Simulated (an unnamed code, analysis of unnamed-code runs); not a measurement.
## In_Al under the (001) surface of MgAl2C2: energy against depth

Question: does neutral In_Al prefer the (001) surface of MgAl2C2 or the inside, and by how much? The same defect is put at one site in each of several layers from the top towards the middle of one slab. Model: a cell of 90 host atoms with 1 Al taken out and 1 In put in.

Method: plane-wave PAW DFT, PBE and LDA; a slab with vacuum, neutral defects, in the unnamed code.

## (1) Set-up

The cell holds 90 atoms: 18 Mg, 35 Al, 36 C and 1 In. Its edges and angles: a = 10.172 Å, b = 10.172 Å, c = 23.000 Å, α = 90.0°, β = 90.0°, γ = 120.0°. It derives from MgAl2C2 (space group P-3m1), repeated 3×3×1. Vacuum lies along c. Nearest the centre at fractional (0.444, 0.554, 0.715): In45 at 0.00 Å, C19 at 2.00 Å, C59 at 2.00 Å, C49 at 2.00 Å, Mg42 at 2.81 Å, Mg82 at 2.81 Å, Mg52 at 2.81 Å, Al85 at 3.39 Å.

As a file:

```xyz
90
Lattice="10.1719 0.0000 0.0000 -5.0860 8.8092 0.0000 0.0000 0.0000 23.0000" Properties=species:S:1:pos:R:3
Mg    0.0039   -0.0096    8.5889
Mg    0.0035   -0.0100   14.4221
Al    0.0036    1.9478   10.6289
Al    1.6993    0.9693    6.5713
Al    0.0037    1.9475   16.4396
Al    1.6989    0.9690   12.3819
C     1.6989    0.9690   10.1670
C     0.0039    1.9480    6.9836
C     1.6989    0.9687   16.0271
C     0.0036    1.9478   12.8438
Mg   -1.6919    2.9268    8.5889
Mg   -1.6915    2.9265   14.4220
Al   -1.6916    4.8842   10.6290
Al    0.0038    3.9056    6.5714
Al   -1.6917    4.8839   16.4395
Al    0.0037    3.9054   12.3817
C     0.0037    3.9054   10.1672
C    -1.6915    4.8845    6.9837
C     0.0036    3.9051   16.0273
C    -1.6916    4.8841   12.8437
Mg   -3.3867    5.8634    8.5889
Mg   -3.3871    5.8628   14.4220
Al   -3.3869    7.8206   10.6290
Al   -1.6913    6.8421    6.5713
Al   -3.3872    7.8203   16.4395
Al   -1.6917    6.8417   12.3819
C    -1.6916    6.8418   10.1671
C    -3.3866    7.8209    6.9836
C    -1.6918    6.8415   16.0270
C    -3.3870    7.8205   12.8437
Mg    3.3946   -0.0097    8.5890
Mg    3.3940   -0.0100   14.4220
Al    3.3942    1.9478   10.6290
Al    5.0899    0.9694    6.5714
Al    3.3942    1.9476   16.4395
Al    5.0895    0.9688   12.3818
C     5.0896    0.9689   10.1672
C     3.3945    1.9481    6.9837
C     5.0896    0.9688   16.0270
C     3.3942    1.9477   12.8437
Mg    1.6991    2.9267    8.5888
Mg    1.6989    2.9266   14.4218
Al    1.6992    4.8841   10.6288
Al    3.3945    3.9057    6.5713
In    1.6989    4.8840   16.4396
Al    3.3944    3.9053   12.3819
C     3.3945    3.9054   10.1671
C     1.6991    4.8844    6.9838
C     3.3942    3.9052   16.0272
C     1.6991    4.8840   12.8438
Mg    0.0038    5.8632    8.5890
Mg    0.0035    5.8629   14.4218
Al    0.0037    7.8205   10.6290
Al    1.6993    6.8419    6.5714
Al    0.0035    7.8204   16.4394
Al    1.6990    6.8416   12.3818
C     1.6991    6.8417   10.1672
C     0.0040    7.8209    6.9838
C     1.6988    6.8415   16.0272
C     0.0037    7.8204   12.8438
Mg    6.7851   -0.0096    8.5888
Mg    6.7848   -0.0100   14.4216
Al    6.7849    1.9477   10.6290
Al    8.4805    0.9693    6.5713
Al    6.7849    1.9475   16.4394
Al    8.4803    0.9690   12.3818
C     8.4803    0.9690   10.1672
C     6.7852    1.9482    6.9837
C     8.4803    0.9687   16.0272
C     6.7849    1.9476   12.8437
Mg    5.0897    2.9268    8.5891
Mg    5.0896    2.9263   14.4219
Al    5.0898    4.8842   10.6290
Al    6.7851    3.9058    6.5714
Al    5.0895    4.8839   16.4394
Al    6.7850    3.9052   12.3819
C     6.7850    3.9053   10.1671
C     5.0898    4.8846    6.9836
C     6.7849    3.9051   16.0271
C     5.0898    4.8841   12.8438
Mg    3.3947    5.8632    8.5889
Mg    3.3941    5.8628   14.4218
Al    3.3944    7.8205   10.6289
Al    5.0899    6.8422    6.5713
Al    3.3941    7.8203   16.4395
Al    5.0896    6.8417   12.3820
C     5.0897    6.8418   10.1671
C     3.3945    7.8208    6.9837
C     5.0895    6.8415   16.0270
C     3.3943    7.8205   12.8438
```

The cell's shortest repeat is 10.2 Å.

## (2) The clean slab

The slab is cut stoichiometric, symmetric and without a dipole, at the in-plane lattice of the database's bulk structure, and all its atoms relax. Miller indices refer to pymatgen's conventional standard cell, whose axes can be ordered otherwise than in the space-group symbol.

slab/input.yaml reads:

```yaml
crystal:
  lattice:
    - [3.390646, 0.0, 0.0]
    - [-1.695323, 2.936386, 0.0]
    - [0.0, 0.0, 23.0]
  atoms:
    - { symbol: Mg, position: [0.0, 0.0, 0.3733975] }
    - { symbol: Mg, position: [0.0, 0.0, 0.6266025] }
    - { symbol: Al, position: [0.3333333, 0.6666667, 0.4620215] }
    - { symbol: Al, position: [0.6666667, 0.3333333, 0.2847734] }
    - { symbol: Al, position: [0.3333333, 0.6666667, 0.7152266] }
    - { symbol: Al, position: [0.6666667, 0.3333333, 0.5379785] }
    - { symbol: C, position: [0.6666667, 0.3333333, 0.4417831] }
    - { symbol: C, position: [0.3333333, 0.6666667, 0.3050119] }
    - { symbol: C, position: [0.6666667, 0.3333333, 0.6949881] }
    - { symbol: C, position: [0.3333333, 0.6666667, 0.5582169] }
basis:
  ecutwfc: 420
  xc_grid: 2
hamiltonian:
  xc: pbe
kpoints:
  mp_grid: { grid: [3, 3, 1] }
scf:
  occupations: { method: fermi_dirac, width: 0.01 }
  max_iter: 80
relax:
  f_tol: 0.01
  max_steps: 100
  random_displacement: { amplitude: 0.03, seed: 1512 }
output:
  forces: true
  eigenvalues: true
```

Command:

```sh
> dft run input.yaml --threads 4 --pin off --max-ram 18841MiB --backend cpu --events-out ev --progress --plain --runs-dir out
```

Numbers of over 12 decimals in the logs are rounded to 6 here.

Output:

```text
[... repeated set-up lines and file paths are left out, and long positions are rounded to six places ...]
The last accepted step is kept in <dir> (removed where the run ends without a failure and the disk answers)
Engine: dft, aarch64-unknown-linux-gnu
Pseudopotentials: kind: paw
Pseudopotential: Mg, paw, valence charge 10, recommended cutoff 420 eV (normal), Mg.paw
Pseudopotential: Al, paw, valence charge 3, recommended cutoff 420 eV (normal), Al.paw
Pseudopotential: C, paw, valence charge 4, recommended cutoff 420 eV (normal), C.paw
Functional definition: PBE
  parameter kappa = 0.804
  parameter beta = 0.066725
  exchange = pbe_x(kappa = kappa, mu = beta*pi^2/3)
  correlation = pbe_c(beta = beta)
Crystal: 10 atoms, lattice volume = 228.994 Å³
Basis set: ecut = 420 eV, 4505 PW (Γ), exchange–correlation on 48×48×320 points (8 copies of the dense FFT grid, shifted against one another)
Bands: 34, of which v1, the nominal top of the filled ones, is band 24 counted from 1 (23 counted from 0)
Symmetry: 1 space group operations
k-points: 5 of 9 (time reversal used)
Non-local potential: Mg, projectors of the file, l = 0: 3, l = 1: 2, l = 2: 1
Non-local potential: Al, projectors of the file, l = 0: 2, l = 1: 2, l = 2: 1
Non-local potential: C, projectors of the file, l = 0: 2, l = 1: 2, l = 2: 1
PAW form: soft (Blöchl's): semilocal exchange-correlation on the pseudo side does not see the compensation charge
PAW one-centre angular grid: Mg, 110 points (default); XC on 64 Gauss nodes
PAW one-centre angular grid: Al, 110 points (default); XC on 64 Gauss nodes
PAW one-centre angular grid: C, 110 points (default); XC on 64 Gauss nodes
Initial density: superposition of atomic densities (neutral atoms: chi_scale 0, normalization atom), corrected by the library's trained network
Initial wavefunctions: pseudopotential atomic-orbital guess
Functional: x = pbe(κ = 0.804, μ = 0.219515), c = pbe(β = 0.066725)
SCF iter   1: F=—  HF=-6999.586359 eV  |F-HF|=—  |Δ(HF+E_count)|=         —  Δρ=3.55e-3  dr2=1.18e-1  ethr=1.77e-3  ⟨swp⟩=8.6  Hψ=882  notcnv=0
preconditioner: auto → none  [insulator: Δε(μ)=1.211 eV  Ē_g=8.808 eV  σ=0.010 eV  W_gap=1.00  n_scr=14 (ndim 8)  ℏωp=13.9 eV  f_vac=0.409  D(μ)=0.00/eV (n_scr^D=0)  ε∞_Penn≈3.5]
SCF iter   2: F=—  HF=-6999.617561 eV  |F-HF|=—  |Δ(HF+E_count)|=   3.12e-2  Δρ=3.51e-3  dr2=3.67e-1  ethr=2.47e-4  ⟨swp⟩=4.2  Hψ=370  notcnv=0  defer=9  recentre
SCF iter   3: F=—  HF=-6999.567087 eV  |F-HF|=—  |Δ(HF+E_count)|=   5.05e-2  Δρ=1.34e-3  dr2=2.20e-2  ethr=2.47e-4  ⟨swp⟩=3.2  Hψ=281  notcnv=0  defer=9
SCF iter   4: F=—  HF=-6999.564405 eV  |F-HF|=—  |Δ(HF+E_count)|=   2.68e-3  Δρ=6.59e-4  dr2=8.46e-4  ethr=4.59e-5  ⟨swp⟩=3.2  Hψ=279  notcnv=0  defer=9
[...]
relax step   1: F+E_penalty+E_count = -6999.56467040 eV  Δ(F+E_penalty+E_count) = +0.000e0 eV  max|allowed force component| = 7.869e-1 eV/Å  Δτ_max = 0.0000 Å  (10 SCF iters, dr2 threshold 2.50e-6 eV, accepted)
[...]
relax step   2: F+E_penalty+E_count = -6999.64215092 eV  Δ(F+E_penalty+E_count) = -7.748e-2 eV  max|allowed force component| = 4.521e-1 eV/Å  Δτ_max = 0.0921 Å  (6 SCF iters, dr2 threshold 3.87e-5 eV, accepted)
[...]
relax step   5: F+E_penalty+E_count = -6999.66412610 eV  Δ(F+E_penalty+E_count) = -1.169e-4 eV  max|allowed force component| = 6.853e-3 eV/Å  Δτ_max = 0.0061 Å  (8 SCF iters, accepted)
SCF converged after 8 iterations
Free energy (F): -6999.664126 eV
Harris-Foulkes:  -6999.664126 eV  (|F-HF|=6.96e-9)
Internal energy: -6999.664126 eV  (E = F + TS)
E sigma→0 (E₀):  -6999.664126 eV
Fermi energy:    3.223614 eV
--- Per-component energies (eV) ---
  E_band       = -837.092902
  E_kinetic    = 604.625755
  E_local      = -24743.831864  (includes V_loc(G=0)·N_el)
  E_nonlocal   = 335.725304
  E_hartree    = 11747.421056
  E_xc         = -411.759690
  E_vxc        = -432.239938  (∫ρ·V_xc dr)
  E_paw        = -2850.591264  (= ΣΔE_a)
  E_vpaw       = -96.206599  (= ΣTr[D̂ρ^β])
  E_aug_tail   = 0.000011  (compensation charges beyond the density's cutoff)
  E_ewald      = 8318.746565
  E_smearing   = -0.000000  (= −TS)
  E_closure    = 0.000000  (closes the sum)
  Σ components = -6999.664126   (vs F -6999.664126, Δ=0.00e0)
--- Forces (eV/Å), atoms counted from 1 ---
  atom   1  Mg    -0.00013399    -0.00012883     0.00685494
  atom   2  Mg    -0.00003382    -0.00023162    -0.00667631
  atom   3  Al    -0.00005286     0.00012243     0.00163951
  atom   4  Al     0.00010129    -0.00005394    -0.00132572
  atom   5  Al    -0.00002639    -0.00014332     0.00110080
  atom   6  Al     0.00000113     0.00014497    -0.00135044
  atom   7  C      0.00002882     0.00011683    -0.00472263
  atom   8  C      0.00003598     0.00004332    -0.00188851
  atom   9  C      0.00002655    -0.00007154     0.00160552
  atom  10  C      0.00004965     0.00021097     0.00478253
  max |Σ_I F_I| component: 1.97e-5 eV/Å
--- Band table (eV; the first three rows and the last of 5) ---
  k-point 0: bands = ["-72.8834", "-72.8833", "-39.6450", "-39.6450", [... 26 left out ...] "7.4689", "8.3982", "9.0454", "9.0454"]
  k-point 1: bands = ["-72.8828", "-72.8827", "-39.6436", "-39.6435", [... 26 left out ...] "7.3066", "7.7253", "7.8170", "8.6253"]
  [... further k-points left out ...]
--- Relaxed structure (5 steps of the walk, 5 accepted, 0 SCFs on fresh bases) ---
  F+E_penalty+E_count = -6999.66412610 eV   max|allowed force component| = 6.853e-3 eV/Å
  atoms:
    - { symbol: Mg, position: [-0.000579, -0.003354, 0.374144] }
    - { symbol: Mg, position: [-0.000543, -0.003287, 0.626327] }
    - { symbol: Al, position: [0.332738, 0.663284, 0.462573] }
    - { symbol: Al, position: [0.666064, 0.329980, 0.286724] }
    - { symbol: Al, position: [0.332806, 0.663413, 0.713751] }
    - { symbol: Al, position: [0.666073, 0.329957, 0.537895] }
    - { symbol: C, position: [0.666069, 0.329949, 0.443143] }
    - { symbol: C, position: [0.332729, 0.663311, 0.304290] }
    - { symbol: C, position: [0.666139, 0.330080, 0.696185] }
    - { symbol: C, position: [0.332737, 0.663287, 0.557325] }
```

Elapsed: 6.4 s, on 4 threads of Arm Neoverse V1, shared host; peak memory 0.48 GiB; 23 s of CPU time.

Step by step:

| step | energy less that of the first step (eV) | largest force component (eV/Å) |
| --- | --- | --- |
| 1 | 0.0000 | 0.7869 |
| 2 | -0.0775 | 0.4521 |
| 3 | -0.0993 | 0.0189 |
| 4 | -0.0993 | 0.0181 |
| 5 | -0.0995 | 0.0069 |

The atoms that moved most (Å, from the sites as typed, ahead of the random displacement, the mean shift of all atoms taken out):

| atom | dx | dy | dz | length |
| --- | --- | --- | --- | --- |
| Al4 | 0.000 | 0.000 | 0.039 | 0.039 |
| Al5 | 0.000 | 0.000 | -0.039 | 0.039 |
| C10 | 0.000 | 0.000 | -0.026 | 0.026 |
| C7 | 0.000 | 0.000 | 0.026 | 0.026 |
| C9 | 0.000 | 0.000 | 0.022 | 0.022 |
| C8 | 0.000 | 0.000 | -0.022 | 0.022 |
| Mg2 | 0.000 | 0.000 | -0.012 | 0.012 |
| Mg1 | 0.000 | 0.000 | 0.012 | 0.012 |

With the common shift taken out, atoms move by up to 0.04 Å from the bulk-cut sites, and by up to 0.04 Å along the normal.

On a dense mesh the slab's energy differs by 83 meV an atom, so the supercells take one more k-point along each vector.

## (3) Does the supercell reconstruct?

The clean supercell is relaxed from displaced atoms, since a reconstruction that only the larger cell allows would otherwise be counted to the defect.

pristine.relax/input.yaml reads:

```yaml
crystal:
  lattice:
    - [10.171938, 0.0, 0.0]
    - [-5.085969, 8.809158, 0.0]
    - [0.0, 0.0, 23.0]
  atoms:
    - { symbol: Mg, position: [-0.00019305, -0.00111785, 0.37414366] }
    - { symbol: Mg, position: [-0.00018108, -0.0010958, 0.62632685] }
    - { symbol: Al, position: [0.11091259, 0.22109462, 0.46257296] }
    - { symbol: Al, position: [0.22202125, 0.10999339, 0.28672391] }
[... 80 atom lines left out ...]
    - { symbol: Al, position: [0.77760208, 0.88780427, 0.71375069] }
    - { symbol: Al, position: [0.88869104, 0.77665235, 0.53789485] }
    - { symbol: C, position: [0.88868976, 0.77664966, 0.4431428] }
    - { symbol: C, position: [0.77757639, 0.88777047, 0.30429035] }
    - { symbol: C, position: [0.888713, 0.77669325, 0.69618533] }
    - { symbol: C, position: [0.77757899, 0.88776219, 0.55732521] }
basis:
  ecutwfc: 420
  xc_grid: 2
hamiltonian:
  xc: pbe
kpoints:
  mp_grid: { grid: [2, 2, 1] }
scf:
  occupations: { method: fermi_dirac, width: 0.01 }
  max_iter: 80
output:
  forces: true
relax:
  f_tol: 0.015
  max_steps: 80
  random_displacement: { amplitude: 0.05, seed: 1521 }
```

Output:

```text
[...]
Crystal: 90 atoms, lattice volume = 2060.943 Å³
Basis set: ecut = 420 eV, 40121 PW (Γ), exchange–correlation on 144×144×320 points (8 copies of the dense FFT grid, shifted against one another)
Bands: 306, of which v1, the nominal top of the filled ones, is band 216 counted from 1 (215 counted from 0)
Symmetry: 1 space group operations
k-points: 4
[...]
SCF iter   1: F=—  HF=-63003.026610 eV  |F-HF|=—  |Δ(HF+E_count)|=         —  Δρ=2.09e-3  dr2=9.98e-1  ethr=1.77e-3  ⟨swp⟩=7.2  Hψ=5667  notcnv=0  defer=227
[...]
SCF iter   8: F=-63002.902693 eV  HF=-63002.902693 eV  |F-HF|=1.99e-7  |Δ(HF+E_count)|=   2.83e-8  Δρ=3.30e-6  dr2=5.13e-7  ethr=1.30e-9  ⟨swp⟩=4.0  Hψ=3147  notcnv=0
SCF 1 converged in 8 iterations: F = -63002.902693 eV  dr2 = 5.13e-7
[...]
- { symbol: C, position: [0.111081, 0.554318, 0.558420] }
    - { symbol: Mg, position: [1.469803184123153e-5, 0.665482, 0.373428] }
    - { symbol: Mg, position: [-5.342504885641475e-5, 0.665413, 0.627037] }
[...]
- { symbol: Mg, position: [0.333339, -0.001219, 0.373429] }
    - { symbol: Mg, position: [0.333265, -0.001248, 0.627038] }
[...]
- { symbol: Mg, position: [0.666658, 0.332133, 0.373437] }
    - { symbol: Mg, position: [0.666620, 0.332073, 0.627035] }
[...]
- { symbol: Mg, position: [0.666686, 0.665460, 0.373424] }
    - { symbol: Mg, position: [0.666605, 0.665419, 0.627032] }
    - { symbol: Al, position: [0.777751, 0.887656, 0.462124] }
    - { symbol: Al, position: [0.888911, 0.776594, 0.285703] }
    - { symbol: Al, position: [0.777714, 0.887631, 0.714758] }
    - { symbol: Al, position: [0.888856, 0.776543, 0.538342] }
    - { symbol: C, position: [0.888870, 0.776554, 0.442042] }
    - { symbol: C, position: [0.777786, 0.887692, 0.303633] }
    - { symbol: C, position: [0.888828, 0.776522, 0.696822] }
    - { symbol: C, position: [0.777737, 0.887650, 0.558420] }
[key lines of the parts left out:]
SCF converged after 7 iterations
Free energy (F): -63004.382588 eV
Fermi energy:    3.169295 eV
```

It took 3.7 min on 4 threads; peak memory 10 GiB.

Atoms end at most 0.03 Å from the small cell's positions, so the small cell's structure is at least a local minimum.

[end of part 1 of 3]

[Logs are printed without paths, hosts, clocks, repeated set-up lines and the standing remarks that a program may print on its own settings, such as how far it seeks lower states.]

[Hosts, paths, dates, database ids (printed as entryN), source tags and the programs' standing remarks are cut or masked in the printed files.]

[Maps of the electrostatic potential energy from the unnamed code leave out the sawtooth potential of an applied field or a dipole correction, so their vacuum need not be flat.]
